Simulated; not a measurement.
**Cs2P3 (Fmmm): relaxation for a chemical potential**

A reference phase for chemical potentials: Cs2P3 (Fmmm).

Method: plane-wave PAW DFT, r2SCAN; relaxation of a reference phase for chemical potentials; PAW set soft_1.

**1. The starting structure**

Symmetry: Fmmm, No. 69, orthorhombic system. Conventional cell: a = 9.470 Å, b = 10.117 Å, c = 15.134 Å, α = 90.00°, β = 90.00°, γ = 90.00°. Cs has 8 P at 3.74 to 3.83 Å nearest. Nearest to Cs lie 10 P at 3.60 to 3.76 Å. Nearest to P lie 4 P at 2.15 to 3.73 Å and 6 Cs at 3.60 to 3.76 Å. P has 4 P at 2.15 to 3.73 Å and 6 Cs at 3.61 to 3.83 Å nearest. Farther neighbours are not listed.

**2. Reference phase**

Cell and atoms are relaxed together, until forces and stress fall under their thresholds.

r2scan/input.yaml reads:

```yaml
crystal:
  lattice:
    - [0.0, 5.0583629, 7.5670531]
    - [4.7352102, 0.0, 7.5670531]
    - [4.7352102, 5.0583629, 0.0]
  atoms:
    - { symbol: Cs, position: [0.75, 0.75, 0.75] }
    - { symbol: Cs, position: [0.25, 0.25, 0.25] }
    - { symbol: Cs, position: [0.28601868, 0.71398132, 0.28601868] }
    - { symbol: Cs, position: [0.71398132, 0.28601868, 0.71398132] }
    - { symbol: P, position: [0.12505127, 0.73307809, 0.87494873] }
    - { symbol: P, position: [0.26692191, 0.87494873, 0.73307809] }
    - { symbol: P, position: [0.87494873, 0.26692191, 0.12505127] }
    - { symbol: P, position: [0.73307809, 0.12505127, 0.26692191] }
    - { symbol: P, position: [0.85747946, 0.85747946, 0.14252054] }
    - { symbol: P, position: [0.14252054, 0.14252054, 0.85747946] }
basis:
  ecutwfc: 500
  xc_grid: 2
hamiltonian:
  xc: r2scan
  pseudopotentials: { kind: paw, paw: { folder: soft_1 } }
kpoints:
  mp_grid: { grid: [4, 4, 4] }
scf:
  occupations: { method: fermi_dirac, width: 0.01 }
  max_iter: 150
output:
  forces: true
  stress: true
relax:
  f_tol: 0.01
  max_steps: 60
  cell: {}
checkpoint:
  write: "../r2scan.run"
  compress: false
  write_wavefunctions: false
  write_every: 100000
```

Command:

```sh
$ dft run input.yaml --threads 4 --pin off --max-ram 6594MiB --backend cpu --events-out ev --progress --plain --runs-dir out
```

Numbers of over 12 decimals in the logs are rounded to 6 here.

What it wrote:

```text
[... repeated set-up lines and file paths are left out, and long positions are rounded to six places ...]
Engine: dft, aarch64-unknown-linux-gnu
Pseudopotentials: kind: paw
Pseudopotential: Cs, paw, valence charge 9, recommended cutoff 500 eV (meta_gga), soft_1/Cs.paw
Pseudopotential: P, paw, valence charge 5, recommended cutoff 500 eV (meta_gga), soft_1/P.paw
Functional definition: r2SCAN
  parameter k0 = 0.174
  parameter k1 = 0.065
  parameter a1 = 4.9479
  exchange = r2scan_x(k0 = k0, k1 = k1, a1 = a1)
  correlation = r2scan_c
Crystal: 10 atoms, lattice volume = 362.498 Å³
Basis set: ecut = 500 eV, 9229 PW (Γ), exchange–correlation on 144×144×108 points (8 copies of the dense FFT grid, shifted against one another)
Bands: 43, of which v1, the nominal top of the filled ones, is band 33 counted from 1 (32 counted from 0)
Symmetry: 8 space group operations
Space group: Fmmm (ITA 69), of the structure as read, at distance tolerance 7.1e-5 Å
k-points: 18 of 64
Non-local potential: Cs, projectors of the file, l = 0: 3, l = 1: 2, l = 2: 2, l = 3: 2
Non-local potential: P, projectors of the file, l = 0: 2, l = 1: 2, l = 2: 1
PAW form: soft (Blöchl's): semilocal exchange-correlation on the pseudo side does not see the compensation charge
PAW frozen core: Cs, regenerated for the run's functional (the file was generated under x = pbe(κ = 0.804, μ = 0.219515), c = pbe(β = 0.066725))
PAW frozen core: P, regenerated for the run's functional (the file was generated under x = pbe(κ = 0.804, μ = 0.219515), c = pbe(β = 0.066725))
PAW one-centre angular grid: Cs, 302 points (default); XC on 160 Gauss nodes
PAW one-centre angular grid: P, 302 points (default); XC on 160 Gauss nodes
Initial density: superposition of atomic densities (chi_scale 0.1, normalization cell, long waves kept (reshape's long-wave potential 0.03 eV rms))
Initial wavefunctions: pseudopotential atomic-orbital guess
Functional: x = r2scan, c = r2scan; τ floored in thin density (d = 2e-4 eV/Å³)
SCF iter   1: F=—  HF=-27305.545920 eV  |F-HF|=—  |Δ(HF+E_count)|=         —  Δρ=2.27e-2  dr2=2.08e0  dr2_τ=5.02e-2  ethr=3.10e-3  ⟨swp⟩=10.9  Hψ=4416  notcnv=0
preconditioner: auto → Resta (q_TF=auto, 2.054 Å⁻¹)  ε∞=3.2  [insulator: Δε(μ)=1.087 eV  Ē_g=9.959 eV  σ=0.010 eV  W_gap=1.00  n_scr=52 (ndim 8)  ℏωp=14.9 eV  f_vac=0.001  D(μ)=0.00/eV (n_scr^D=0)  ε∞_Penn≈3.2]
SCF iter   2: F=—  HF=-27305.352132 eV  |F-HF|=—  |Δ(HF+E_count)|=   1.94e-1  Δρ=1.23e-2  dr2=5.17e-1  dr2_τ=1.18e-2  ethr=3.10e-3  ⟨swp⟩=3.7  Hψ=1294  notcnv=0  defer=79
SCF iter   3: F=—  HF=-27305.343627 eV  |F-HF|=—  |Δ(HF+E_count)|=   8.51e-3  Δρ=2.58e-3  dr2=3.57e-2  dr2_τ=6.66e-4  ethr=7.83e-4  ⟨swp⟩=2.7  Hψ=1207  notcnv=0  defer=61
automatic band count: iteration 3 solves 42 bands in place of 43: the levels show a gap, and the empty bands left out lie too high to hold charge; the band table lists the bands solved (type scf.n_extra_bands for more)
SCF iter   4: F=—  HF=-27305.353757 eV  |F-HF|=—  |Δ(HF+E_count)|=   1.01e-2  Δρ=5.56e-4  dr2=1.88e-3  dr2_τ=3.85e-5  ethr=5.41e-5  ⟨swp⟩=3.7  Hψ=1409  notcnv=0  defer=61
SCF iter   5: F=—  HF=-27305.355274 eV  |F-HF|=—  |Δ(HF+E_count)|=   1.52e-3  Δρ=2.16e-4  dr2=4.96e-4  dr2_τ=1.41e-5  ethr=2.85e-6  ⟨swp⟩=2.8  Hψ=1456  notcnv=0  defer=61
SCF iter   6: F=—  HF=-27305.355263 eV  |F-HF|=—  |Δ(HF+E_count)|=   1.13e-5  Δρ=5.01e-5  dr2=2.09e-5  dr2_τ=5.00e-7  ethr=7.51e-7  ⟨swp⟩=2.1  Hψ=1056  notcnv=0  defer=61
SCF iter   7: F=—  HF=-27305.355357 eV  |F-HF|=—  |Δ(HF+E_count)|=   9.46e-5  Δρ=1.59e-5  dr2=1.49e-6  dr2_τ=5.81e-8  ethr=3.16e-8  ⟨swp⟩=2.2  Hψ=1324  notcnv=0  defer=61
SCF iter   8: F=—  HF=-27305.355359 eV  |F-HF|=—  |Δ(HF+E_count)|=   1.50e-6  Δρ=3.87e-6  dr2=1.15e-7  dr2_τ=2.99e-9  ethr=2.26e-9  ⟨swp⟩=2.0  Hψ=1218  notcnv=0  defer=61
SCF iter   9: F=-27305.355359 eV  HF=-27305.355359 eV  |F-HF|=4.23e-9  |Δ(HF+E_count)|=   6.46e-8  Δρ=8.50e-7  dr2=5.11e-9  dr2_τ=1.18e-10  ethr=1.52e-10  ⟨swp⟩=5.3  Hψ=2916  notcnv=0
SCF 1 converged in 9 iterations: F = -27305.355359 eV  dr2 = 5.11e-9
  greatest PAW one-centre occupation: 0.924 electrons in one spin orbital (limit 2), on the Cs atom at site 1 (counted from 0), in its partial waves of l = 0
relax step   1: F+E_penalty+E_count = -27305.35535870 eV  Δ(F+E_penalty+E_count) = +0.000e0 eV  max|allowed force component| = 9.290e-2 eV/Å  Δτ_max = 0.0000 Å  P = +0.133 GPa  Ω = 362.498 Å³  (9 SCF iters, dr2 threshold 1.00e-7 eV, accepted)
[... the SCF cycles and remarks between the steps are left out from here to the last step ...]
relax step   2: F+E_penalty+E_count = -27305.35736836 eV  Δ(F+E_penalty+E_count) = -2.010e-3 eV  max|allowed force component| = 1.962e-2 eV/Å  Δτ_max = 0.0053 Å  P = +0.051 GPa  Ω = 362.637 Å³  energy of the carried Pulay correction = -4.688e-6 eV  (4 SCF iters, dr2 threshold 5.39e-7 eV, accepted)
relax step   3: F+E_penalty+E_count = -27305.35767787 eV  Δ(F+E_penalty+E_count) = -3.095e-4 eV  max|allowed force component| = 5.098e-3 eV/Å  Δτ_max = 0.0013 Å  P = +0.003 GPa  Ω = 363.045 Å³  energy of the carried Pulay correction = -1.844e-5 eV  (5 SCF iters, dr2 threshold 3.19e-8 eV, accepted)
Initial wavefunctions: pseudopotential atomic-orbital guess (no wavefunctions were taken with the density)
iter 1 solved again at ethr=1.92e-6 eV; its pass at ethr=3.10e-3 eV (dr2=1.27e-3 eV) is discarded
SCF iter   1: F=—  HF=-27305.357613 eV  |F-HF|=—  |Δ(HF+E_count)|=         —  Δρ=5.15e-6  dr2=1.24e-7  dr2_τ=4.04e-9  ethr=1.92e-6  ⟨swp⟩=6.1  Hψ=6997  notcnv=0
eigensolver tolerance schedule: the retry pair's looser diagonalisation over-reported the residual by 10237.64 of it (diagonalisation noise at an unbounded share of the residual, at the tolerance the schedule requests for it); [...]
SCF iter   2: F=—  HF=-27305.357689 eV  |F-HF|=—  |Δ(HF+E_count)|=   7.60e-5  Δρ=3.09e-6  dr2=7.08e-8  dr2_τ=5.16e-9  ethr=1.87e-10  ⟨swp⟩=4.9  Hψ=2433  notcnv=0
SCF iter   3: F=—  HF=-27305.357689 eV  |F-HF|=—  |Δ(HF+E_count)|=   1.18e-8  Δρ=2.22e-6  dr2=3.08e-8  dr2_τ=2.18e-9  ethr=1.07e-10  ⟨swp⟩=1.2  Hψ=777  notcnv=0
SCF iter   4: F=—  HF=-27305.357689 eV  |F-HF|=—  |Δ(HF+E_count)|=   1.02e-8  Δρ=2.00e-6  dr2=4.23e-8  dr2_τ=5.67e-10  ethr=4.67e-11  ⟨swp⟩=3.0  Hψ=1490  notcnv=0
SCF iter   5: F=—  HF=-27305.357689 eV  |F-HF|=—  |Δ(HF+E_count)|=   7.63e-9  Δρ=1.39e-6  dr2=1.66e-8  dr2_τ=6.29e-11  ethr=4.67e-11  ⟨swp⟩=1.8  Hψ=879  notcnv=0
SCF iter   6: F=—  HF=-27305.357689 eV  |F-HF|=—  |Δ(HF+E_count)|=   2.55e-9  Δρ=9.43e-7  dr2=6.10e-9  dr2_τ=5.10e-11  ethr=2.52e-11  ⟨swp⟩=1.6  Hψ=832  notcnv=0
SCF iter   7: F=—  HF=-27305.357689 eV  |F-HF|=—  |Δ(HF+E_count)|=  7.86e-10  Δρ=6.62e-7  dr2=2.94e-9  dr2_τ=3.73e-11  ethr=9.24e-12  ⟨swp⟩=1.6  Hψ=829  notcnv=0
SCF iter   8: F=-27305.357689 eV  HF=-27305.357689 eV  |F-HF|=7.28e-12  |Δ(HF+E_count)|=  7.02e-10  Δρ=5.42e-8  dr2=1.73e-11  dr2_τ=9.05e-13  ethr=1.00e-12  ⟨swp⟩=4.6  Hψ=3860  notcnv=0
SCF 4 converged in 8 iterations: F = -27305.357689 eV  dr2 = 1.73e-11
relax step   4: F+E_penalty+E_count = -27305.35768923 eV  Δ(F+E_penalty+E_count) = -1.136e-5 eV  max|allowed force component| = 5.083e-3 eV/Å  Δτ_max = 0.0000 Å  P = +0.003 GPa  Ω = 363.045 Å³  stress off target by 7.77e-3 GPa  SCF on the basis re-selected at this cell (its energy is not comparable with the rows above)  (8 SCF iters)
basis re-selected at this cell: Δ(F+E_penalty+E_count) = -1.136e-5 eV, ΔP = +0.000 GPa vs the last step (what re-selecting the basis moved, of the pressure what is left beyond the Pulay correction that the steps carried, after the strain that the cell walked [...]
SCF converged after 8 iterations
Free energy (F): -27305.357689 eV
Harris-Foulkes:  -27305.357689 eV  (|F-HF|=7.28e-12)
Internal energy: -27305.357689 eV  (E = F + TS)
E sigma→0 (E₀):  -27305.357689 eV
Fermi energy:    5.743685 eV
--- Per-component energies (eV) ---
  E_band       = -258.212158
  E_kinetic    = 989.278399
  E_local      = -1688.771345  (includes V_loc(G=0)·N_el)
  E_nonlocal   = 278.372942
  E_hartree    = 590.800057
  E_xc         = -1085.081687
  E_vxc        = -998.592516  (∫ρ·V_xc dr)
  E_paw        = -23742.118167  (= ΣΔE_a)
  E_vpaw       = -66.391183  (= ΣTr[D̂ρ^β])
  E_aug_tail   = -0.000025  (compensation charges beyond the density's cutoff)
  E_vtau       = 46.291488  (kinetic-family band-sum trace: ∫τ·v_τ [+ j·A + Jᵃ·Aᵃ] dr)
  E_ewald      = -2647.492331
  E_core_change = -0.345533  (= ΣΔE_core)
  E_smearing   = -0.000000  (= −TS)
  E_closure    = -0.000000  (closes the sum)
  Σ components = -27305.357689   (vs F -27305.357689, Δ=0.00e0)
--- Forces (eV/Å), atoms counted from 1 ---
  atom   1  Cs     0.00000000     0.00000000     0.00000000
  atom   2  Cs    -0.00000000     0.00000000     0.00000000
  atom   3  Cs     0.00000000     0.00084402     0.00000000
  atom   4  Cs     0.00000000    -0.00084402     0.00000000
  atom   5  P      0.00508258     0.00000000     0.00093374
  atom   6  P      0.00508258     0.00000000    -0.00093374
  atom   7  P     -0.00508258    -0.00000000    -0.00093374
  atom   8  P     -0.00508258     0.00000000     0.00093374
  atom   9  P      0.00000000     0.00000000     0.00232714
  atom  10  P      0.00000000     0.00000000    -0.00232714
  max |Σ_I F_I| component: 4.34e-18 eV/Å
--- Stress (GPa, compression-positive) ---
        0.007767       0.000000       0.000000
        0.000000      -0.001353       0.000000
        0.000000       0.000000       0.002139
  P = ⅓ Tr σ = 0.0029 GPa (0.029 kbar)
--- Relaxed structure (3 steps of the walk, 3 accepted, 1 SCFs on fresh bases) ---
  F+E_penalty+E_count = -27305.35768923 eV   max|allowed force component| = 5.083e-3 eV/Å   (the final SCF, on the basis selected at the relaxed cell)
  cell:  # Å, volume = 363.0453 Å³
    - [0.0, 5.042377, 7.580622]
    - [4.748875, 0.0, 7.580622]
    - [4.748875, 5.042377, 0.0]
  atoms:
    - { symbol: Cs, position: [0.750000, 0.750000, 0.75] }
    - { symbol: Cs, position: [0.250000, 0.250000, 0.250000] }
    - { symbol: Cs, position: [0.285367, 0.714633, 0.285367] }
    - { symbol: Cs, position: [0.714633, 0.285367, 0.714633] }
    - { symbol: P, position: [0.124886, 0.733109, 0.875114] }
    - { symbol: P, position: [0.266891, 0.875114, 0.733109] }
    - { symbol: P, position: [0.875114, 0.266891, 0.124886] }
    - { symbol: P, position: [0.733109, 0.124886, 0.266891] }
    - { symbol: P, position: [0.857208, 0.857208, 0.142792] }
    - { symbol: P, position: [0.142792, 0.142792, 0.857208] }
```

Elapsed: 31 s, on 4 threads of Arm Neoverse V2, shared host; peak memory 1.3 GiB; 2 min of CPU time.

The steps of the relaxation:

```tsv
step	energy less that of the first step (eV)	largest force component (eV/Å)	pressure (GPa)	volume (Å³)
1	0.0000	0.0929	0.13	362.50
2	-0.0020	0.0196	0.05	362.64
3	-0.0023	0.0051	0.00	363.05
4*	-0.0023	0.0051	0.00	363.05
```

Relaxation steps marked * repeat the geometry before them on a plane-wave basis chosen anew for their cell, so energy and pressure can jump there.

Forces are held to the 8 operations that the run works with; a distortion that breaks them can't arise in this run.

```tsv
conventional cell, symmetrised	before	after	change
a (Å)	9.470	9.498	+0.3 %
b (Å)	10.117	10.085	-0.3 %
c (Å)	15.134	15.161	+0.2 %
volume (Å³/atom)	36.25	36.30	+0.2 %
```

Final coordinates:

```
Cs P
1.0
     0.00000    5.04238    7.58062
     4.74887    0.00000    7.58062
     4.74887    5.04238    0.00000
Cs P
4 6
Direct
  0.75000 0.75000 0.75000
  0.25000 0.25000 0.25000
  0.28537 0.71463 0.28537
  0.71463 0.28537 0.71463
  0.12489 0.73311 0.87511
  0.26689 0.87511 0.73311
  0.87511 0.26689 0.12489
  0.73311 0.12489 0.26689
  0.85721 0.85721 0.14279
  0.14279 0.14279 0.85721
```

This step gave:

- energy per atom on the program's zero: -2730.5358 eV

The relaxation ends with a largest force component of 0.0051 eV/Å and a pressure of 0.00 GPa.

**3. Results**

```json
{
  "formation energy from Cs (bcc) and P (black phosphorus)": "-0.613 eV/atom",
  "volume per atom, start and end": "36.25 and 36.30 Å³",
  "cell vectors at the end, lengths": "9.104, 8.945, 6.927 Å"
}
```

What this shows: The cell grew by 0.2 % in volume. From the first step to the last the energy fell by 0.002 eV, across changes of basis, and the largest move was 0.007 Å (Cs3 and 1 other atom alike). The energy per atom is on the program's own zero and has a meaning only in differences between runs alike.

[Logs are printed without paths, hosts, clocks, repeated set-up lines and the standing remarks that a program may print on its own settings, such as how far it seeks lower states.]

[Elemental Th, Pa, Ac and Ra were run at their measured lattice, without relaxation.]

[Hosts, paths, dates, database ids (printed as entryN), source tags and the programs' standing remarks are cut or masked in the printed files.]
